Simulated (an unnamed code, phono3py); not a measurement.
# MgO (Periclase, Fm-3m): solver, mesh and scattering choices in phono3py, part 2 of 6

The second- and third-order constants of MgO (Periclase) come from an earlier supercell run; what does phono3py make of them?

Measurements to reproduce:
- thermal conductivity 60 W/m/K near room temperature (given in “Combining the AFLOW GIBBS and Elastic Libraries to efficiently and robustly screen thermo-mechanical properties of solids”, 2017, arXiv:1611.05714)
- thermal conductivity 60 W/m/K near room temperature (given in “Predicting the lattice thermal conductivity of solids by solving the Boltzmann transport equation: AFLOW - AAPL an automated, accurate and efficient framework”, 2017, arXiv:1611.05481)

The unnamed code and phono3py 4.10.0; DFT PBEsol, scalar-relativistic, plane waves, PAW; PAW set soft_1 (the session's first sound run).

So far, κ at 300 K (W/m/K): step 3 (relaxation-time solution) 52.9; step 5 (isotopes none) 62.8.

The database entry behind the starting cell differs from later determinations by our own check (about 0.1 % long), so it need not match the best structure at ambient conditions.

**6. Another q-mesh, third order supercell 3×3×3, supercell 6×6×6**

Level of this step: DFT PBEsol, scalar-relativistic, plane waves, PAW; PAW set soft_1; phono3py on the unnamed code's force constants (phono3py).

The q-mesh of the transport sums changes, with the same scattering terms.

The input, phono3py.yaml:

```yaml
phono3py:
  version: "4.10.0"
  frequency_unit_conversion_factor: 15.633302
  symmetry_tolerance: 1.00000e-05

physical_unit:
  atomic_mass: "AMU"
  length: "angstrom"

space_group:
  type: "Fm-3m"
  number: 225
  Hall_symbol: "-F 4 2 3"

primitive_matrix:
- [  1.000000000000000,  0.000000000000000,  0.000000000000000 ]
- [  0.000000000000000,  1.000000000000000,  0.000000000000000 ]
- [  0.000000000000000,  0.000000000000000,  1.000000000000000 ]

supercell_matrix:
- [   3,   0,   0 ]
- [   0,   3,   0 ]
- [   0,   0,   3 ]

# [primitive_cell block left out]
unit_cell:
  lattice:
  - [     0.000000000000000,     2.107483129300000,     2.107483129300000 ] # a
  - [     2.107483129300000,     0.000000000000000,     2.107483129300000 ] # b
  - [     2.107483129300000,     2.107483129300000,     0.000000000000000 ] # c
  points:
  - symbol: Mg # 1
    coordinates: [  0.000000000000000,  0.000000000000000,  0.000000000000000 ]
    mass: 24.305000
    reduced_to: 1
  - symbol: O # 2
    coordinates: [  0.500000000000000,  0.500000000000000,  0.500000000000000 ]
    mass: 15.999000
    reduced_to: 2

# [supercell block left out]
phonon_supercell_matrix:
- [   6,   0,   0 ]
- [   0,   6,   0 ]
- [   0,   0,   6 ]

# [phonon_primitive_cell block left out]
# [phonon_supercell block left out]
nac:
  born_effective_charge:
  - # 1 (Mg)
    - [  1.980494446293857,  0.000000000000000,  0.000000000000000 ]
    - [  0.000000000000000,  1.980494446293857,  0.000000000000000 ]
    - [  0.000000000000000,  0.000000000000000,  1.980494446293856 ]
  - # 2 (O)
    - [ -1.980494446293857,  0.000000000000000,  0.000000000000000 ]
    - [  0.000000000000000, -1.980494446293857,  0.000000000000000 ]
    - [  0.000000000000000,  0.000000000000000, -1.980494446293856 ]
  dielectric_constant:
    - [  3.245085436946111,  0.000000000000000,  0.000000000000000 ]
    - [  0.000000000000000,  3.245085436946111,  0.000000000000000 ]
    - [  0.000000000000000,  0.000000000000000,  3.245085436946111 ]
  unit_conversion_factor: 14.399645
```

Run with:

```console
phono3py phono3py.yaml --mesh 5 5 5 --br --isotope --ts 100 300 600
```

The program printed:

```text
[banner, memory and clock lines left out]
Rust backend (phonors) using rayon (8 threads).
Running in phono3py.load mode.
Spglib version 2.8.0
----------------------------- General settings -----------------------------
Run mode: conductivity-RTA
HDF5 data compression filter: gzip
Crystal structure was read from "phono3py.yaml".
Supercell (dim): [3 3 3]
Phonon supercell (dim-fc2): [6 6 6]
Primitive matrix:
  [1. 0. 0.]
  [0. 1. 0.]
  [0. 0. 1.]
Spacegroup: Fm-3m (225)
Use -v option to watch primitive cell, unit cell, and supercell structures.
NAC parameters were read from "phono3py.yaml".
fc3 was read from "fc3.hdf5".
fc2 was read from "fc2.hdf5".
----------------------------- Force constants ------------------------------
Max drift of fc3: 0.00000100 (yxx) 0.00000100 (yxx) 0.00000100 (yxx)
Max drift of fc2: 0.00001800 (yy) 0.00001800 (yy)
--------------------------- Calculation settings ---------------------------
Non-analytical term correction (NAC): True
NAC unit conversion factor:  14.39964
BZ integration: Tetrahedron-method
Temperature:  100.0  300.0  600.0
Cutoff frequency: 0.01
Mesh sampling: [ 5 5 5 ]
Generating grid system ... [ 5 5 5 ]
fc3-r2q-transformation over three atoms: True
========================== Warning ==========================
 Phonon frequency of band index 1 at Gamma is calculated to be 0.010153.
 But this frequency is forced to be zero.
========================== Warning ==========================
 Phonon frequency of band index 2 at Gamma is calculated to be 0.010153.
 But this frequency is forced to be zero.
========================== Warning ==========================
 Phonon frequency of band index 3 at Gamma is calculated to be 0.010153.
 But this frequency is forced to be zero.
--------------------------- Phonon calculations ----------------------------
  PRB 50, 13035(R) (1994), PRB 55, 10355 (1997)
  G-cutoff distance: 1.56, Number of G-points: 307, Lambda: 0.29
Running harmonic phonon calculations...
-------------------- Lattice thermal conductivity (RTA) --------------------
Running heat capacity calculations...
Running velocity calculations...
Running isotope scattering calculations with tetrahedron method...
======================= Grid point 0 (1/10) =======================
q-point: ( 0.00  0.00  0.00)
Boundary mean free path (millimeter): 1000.000
Mass variance parameters: 7.40e-04 3.36e-05
Number of triplets: 10
Frequency     group velocity (x, y, z)     |gv|
   0.010   (   0.000    0.000    0.000)    0.000
   0.010   (   0.000    0.000    0.000)    0.000
   0.010   (   0.000    0.000    0.000)    0.000
  11.607   (   0.000    0.000    0.000)    0.000
  11.607   (   0.000    0.000    0.000)    0.000
  11.607   (   0.000    0.000    0.000)    0.000
======================= Grid point 1 (2/10) =======================
q-point: ( 0.20  0.00  0.00)
Boundary mean free path (millimeter): 1000.000
Mass variance parameters: 7.40e-04 3.36e-05
Number of triplets: 19
Frequency     group velocity (x, y, z)     |gv|
   4.426   ( -27.801   27.801   27.801)   48.152
   4.426   ( -27.801   27.801   27.801)   48.152
   7.831   ( -50.916   50.916   50.916)   88.189
  11.452   (   2.381   -2.381   -2.381)    4.124
  11.452   (   2.381   -2.381   -2.381)    4.124
  20.147   (   8.678   -8.678   -8.678)   15.031
[7 grid points left out]
======================= Grid point 40 (10/10) =======================
q-point: ( 0.60  0.40  0.20)
Boundary mean free path (millimeter): 1000.000
Mass variance parameters: 7.40e-04 3.36e-05
Number of triplets: 39
Frequency     group velocity (x, y, z)     |gv|
   9.185   (   0.000    4.953   24.048)   24.552
  10.174   (  -0.000   27.719   11.488)   30.005
  12.018   (  -0.000   -0.840    1.143)    1.419
  12.529   (   0.000   -8.053    8.664)   11.828
  13.925   (  -0.000   18.309    8.138)   20.036
  15.553   (   0.000  -16.095  -21.276)   26.677
=================== End of collection of collisions ===================
----------- Thermal conductivity (W/m-k) with tetrahedron method -----------
#  T(K)        xx         yy         zz         yz         xz         xy
  100.0      79.681     79.681     79.681     -0.000      0.000      0.000
  300.0      55.156     55.156     55.156     -0.000     -0.000      0.000
  600.0      32.564     32.564     32.564     -0.000     -0.000      0.000

Thermal conductivity related properties were written into
"kappa-m555.hdf5".
Summary of calculation was written in "phono3py.yaml".
```

The job ended after 5.6 s (8 threads of AMD EPYC 7R43, shared host; peak memory 0.13 GiB; 5.8 s of CPU time).

Numbers from this step:

- κ at 300 K: 55.16 W/m/K
- κ xx, yy, zz at 300 K: 55.16, 55.16, 55.16 W/m/K

W/m/K. Kappa, by row:

| T (K) | xx | yy | zz | yz | xz | xy |
| --- | --- | --- | --- | --- | --- | --- |
| 100 | 79.68 | 79.68 | 79.68 | 0 | 0 | 0 |
| 300 | 55.16 | 55.16 | 55.16 | 0 | 0 | 0 |
| 600 | 32.56 | 32.56 | 32.56 | 0 | 0 | 0 |

κ at 300 K goes from 52.9 in the base run to 55.2 W/(m K).

**7. Another q-mesh, third order supercell 3×3×3, supercell 6×6×6 (run 2)**

The q-mesh of the transport sums changes, with the same scattering terms.

phono3py.yaml is that of step 6.

Run with:

```console
phono3py phono3py.yaml --mesh 9 9 9 --br --isotope --ts 100 300 600
```

The program printed:

```text
[banner, memory and clock lines left out]
Rust backend (phonors) using rayon (8 threads).
Running in phono3py.load mode.
Spglib version 2.8.0
----------------------------- General settings -----------------------------
Run mode: conductivity-RTA
HDF5 data compression filter: gzip
Crystal structure was read from "phono3py.yaml".
Supercell (dim): [3 3 3]
Phonon supercell (dim-fc2): [6 6 6]
Primitive matrix:
  [1. 0. 0.]
  [0. 1. 0.]
  [0. 0. 1.]
Spacegroup: Fm-3m (225)
Use -v option to watch primitive cell, unit cell, and supercell structures.
[...]
14.264   (  -0.000   19.521    4.874)   20.120
  15.022   (   0.000  -17.993  -12.365)   21.832
=================== End of collection of collisions ===================
----------- Thermal conductivity (W/m-k) with tetrahedron method -----------
#  T(K)        xx         yy         zz         yz         xz         xy
  100.0     143.924    143.924    143.924     -0.000     -0.000      0.000
  300.0      47.657     47.657     47.657     -0.000     -0.000      0.000
  600.0      26.664     26.664     26.664     -0.000     -0.000      0.000

Thermal conductivity related properties were written into
"kappa-m999.hdf5".
Summary of calculation was written in "phono3py.yaml".
```

Run time: 6.3 s. Hardware: 8 threads; peak memory 0.13 GiB; 9.3 s of CPU time.

W/m/K. Kappa, by row:

| T (K) | xx | yy | zz | yz | xz | xy |
| --- | --- | --- | --- | --- | --- | --- |
| 100 | 143.9 | 143.9 | 143.9 | 0 | 0 | 0 |
| 300 | 47.66 | 47.66 | 47.66 | 0 | 0 | 0 |
| 600 | 26.66 | 26.66 | 26.66 | 0 | 0 | 0 |

κ at 300 K goes from 52.9 in the base run to 47.7 W/(m K).

**8. Another q-mesh, third order supercell 3×3×3, supercell 6×6×6 (run 3)**

The q-mesh of the transport sums changes, with the same scattering terms.

phono3py.yaml is that of step 7.

Run with:

```console
phono3py phono3py.yaml --mesh 13 13 13 --br --isotope --ts 100 300 600
```

The program printed:

```text
[banner, memory and clock lines left out]
Rust backend (phonors) using rayon (8 threads).
Running in phono3py.load mode.
Spglib version 2.8.0
----------------------------- General settings -----------------------------
Run mode: conductivity-RTA
HDF5 data compression filter: gzip
Crystal structure was read from "phono3py.yaml".
Supercell (dim): [3 3 3]
Phonon supercell (dim-fc2): [6 6 6]
Primitive matrix:
  [1. 0. 0.]
  [0. 1. 0.]
  [0. 0. 1.]
Spacegroup: Fm-3m (225)
Use -v option to watch primitive cell, unit cell, and supercell structures.
[...]
14.377   (  -0.000   19.784    3.444)   20.081
  14.860   (   0.000  -18.772   -9.240)   20.922
=================== End of collection of collisions ===================
----------- Thermal conductivity (W/m-k) with tetrahedron method -----------
#  T(K)        xx         yy         zz         yz         xz         xy
  100.0     182.374    182.374    182.374     -0.000     -0.000      0.000
  300.0      50.756     50.756     50.756     -0.000     -0.000      0.000
  600.0      27.638     27.638     27.638     -0.000     -0.000      0.000

Thermal conductivity related properties were written into
"kappa-m131313.hdf5".
Summary of calculation was written in "phono3py.yaml".
```

Wall time 9.2 s (8 threads); peak memory 0.13 GiB; 31 s of CPU time.

κ at 300 K goes from 52.9 in the base run to 50.8 W/(m K).

**9. Another q-mesh, third order supercell 3×3×3, supercell 6×6×6 (run 4)**

The q-mesh of the transport sums changes, with the same scattering terms.

phono3py.yaml is that of step 8.

Run with:

```console
phono3py phono3py.yaml --mesh 17 17 17 --br --isotope --ts 100 300 600
```

The program printed:

```text
[banner, memory and clock lines left out]
Rust backend (phonors) using rayon (8 threads).
Running in phono3py.load mode.
Spglib version 2.8.0
----------------------------- General settings -----------------------------
Run mode: conductivity-RTA
HDF5 data compression filter: gzip
Crystal structure was read from "phono3py.yaml".
Supercell (dim): [3 3 3]
Phonon supercell (dim-fc2): [6 6 6]
Primitive matrix:
  [1. 0. 0.]
  [0. 1. 0.]
  [0. 0. 1.]
Spacegroup: Fm-3m (225)
Use -v option to watch primitive cell, unit cell, and supercell structures.
[...]
14.433   (  -0.000   19.878    2.658)   20.055
  14.783   (   0.000  -19.178   -7.436)   20.569
=================== End of collection of collisions ===================
----------- Thermal conductivity (W/m-k) with tetrahedron method -----------
#  T(K)        xx         yy         zz         yz         xz         xy
  100.0     205.093    205.093    205.093     -0.000     -0.000      0.000
  300.0      52.255     52.255     52.255     -0.000     -0.000      0.000
  600.0      28.065     28.065     28.065     -0.000     -0.000      0.000

Thermal conductivity related properties were written into
"kappa-m171717.hdf5".
Summary of calculation was written in "phono3py.yaml".
```

Run time: 23 s. Hardware: 8 threads; peak memory 0.13 GiB.

κ at 300 K goes from 52.9 in the base run to 52.3 W/(m K).

**10. Another q-mesh, third order supercell 3×3×3, supercell 6×6×6 (run 5)**

The q-mesh of the transport sums changes, with the same scattering terms.

phono3py.yaml is that of step 9.

Run with:

```console
phono3py phono3py.yaml --mesh 23 23 23 --br --isotope --ts 100 300 600
```

The program printed:

```text
[banner, memory and clock lines left out]
Rust backend (phonors) using rayon (8 threads).
Running in phono3py.load mode.
Spglib version 2.8.0
----------------------------- General settings -----------------------------
Run mode: conductivity-RTA
HDF5 data compression filter: gzip
Crystal structure was read from "phono3py.yaml".
Supercell (dim): [3 3 3]
Phonon supercell (dim-fc2): [6 6 6]
Primitive matrix:
  [1. 0. 0.]
  [0. 1. 0.]
  [0. 0. 1.]
Spacegroup: Fm-3m (225)
Use -v option to watch primitive cell, unit cell, and supercell structures.
[...]
14.522   (  -6.535   19.484   -0.000)   20.551
  14.683   (   2.046  -19.847    0.000)   19.952
=================== End of collection of collisions ===================
----------- Thermal conductivity (W/m-k) with tetrahedron method -----------
#  T(K)        xx         yy         zz         yz         xz         xy
  100.0     221.822    221.822    221.822     -0.000      0.000      0.000
  300.0      53.101     53.101     53.101     -0.000      0.000      0.000
  600.0      28.400     28.400     28.400     -0.000     -0.000      0.000

Thermal conductivity related properties were written into
"kappa-m232323.hdf5".
Summary of calculation was written in "phono3py.yaml".
```

Run time: 97 s. Hardware: 8 threads; peak memory 0.13 GiB; 11 min of CPU time.

κ at 300 K goes from 52.9 in the base run to 53.1 W/(m K).

**11. Another q-mesh, third order supercell 3×3×3, supercell 6×6×6 (run 6)**

The q-mesh of the transport sums changes, with the same scattering terms.

phono3py.yaml is that of step 10.

Run with:

```console
phono3py phono3py.yaml --mesh 29 29 29 --br --isotope --ts 100 300 600
```

The program printed:

```text
[banner, memory and clock lines left out]
Rust backend (phonors) using rayon (8 threads).
Running in phono3py.load mode.
Spglib version 2.8.0
----------------------------- General settings -----------------------------
Run mode: conductivity-RTA
HDF5 data compression filter: gzip
Crystal structure was read from "phono3py.yaml".
Supercell (dim): [3 3 3]
Phonon supercell (dim-fc2): [6 6 6]
Primitive matrix:
  [1. 0. 0.]
  [0. 1. 0.]
  [0. 0. 1.]
Spacegroup: Fm-3m (225)
Use -v option to watch primitive cell, unit cell, and supercell structures.
[...]
14.503   (  -0.000   19.956    1.576)   20.018
  14.692   (   0.000  -19.650   -4.680)   20.199
=================== End of collection of collisions ===================
----------- Thermal conductivity (W/m-k) with tetrahedron method -----------
#  T(K)        xx         yy         zz         yz         xz         xy
  100.0     222.134    222.134    222.134     -0.000     -0.000      0.000
  300.0      52.904     52.904     52.904     -0.000     -0.000      0.000
  600.0      28.283     28.283     28.283     -0.000     -0.000      0.000

Thermal conductivity related properties were written into
"kappa-m292929.hdf5".
Summary of calculation was written in "phono3py.yaml".
```

Run time: 6 min. Hardware: 8 threads; peak memory 0.16 GiB.

W/m/K. Kappa, by row:

| T (K) | xx | yy | zz | yz | xz | xy |
| --- | --- | --- | --- | --- | --- | --- |
| 100 | 222.1 | 222.1 | 222.1 | 0 | 0 | 0 |
| 300 | 52.9 | 52.9 | 52.9 | 0 | 0 | 0 |
| 600 | 28.28 | 28.28 | 28.28 | 0 | 0 | 0 |

κ at 300 K goes from 52.9 in the base run to 52.9 W/(m K).

**12. Mesh convergence**

This step: DFT PBEsol, scalar-relativistic, plane waves, PAW; PAW set soft_1 (phono3py 4.10.0).

Series, by row:

| mesh points along each axis | kappa at 100 K (W/m/K) | kappa at 300 K (W/m/K) | kappa at 600 K (W/m/K) | seconds |
| --- | --- | --- | --- | --- |
| 5 | 79.68 | 55.16 | 32.56 | 5.63 |
| 9 | 143.9 | 47.66 | 26.66 | 6.27 |
| 13 | 182.4 | 50.76 | 27.64 | 9.19 |
| 17 | 205.1 | 52.26 | 28.07 | 22.88 |
| 23 | 221.8 | 53.1 | 28.4 | 97.29 |
| 29 | 222.1 | 52.9 | 28.28 | 362.9 |

(Continued in part 3 of 6.)

[Logs are printed without paths, hosts, clocks, repeated set-up lines and the standing remarks that a program may print on its own settings, such as how far it seeks lower states.]

[Hosts, paths, dates, database ids (printed as entryN), source tags and the programs' standing remarks are cut or masked in the printed files.]

[A step with changed settings may run another functional than the one named; its input shows which.]
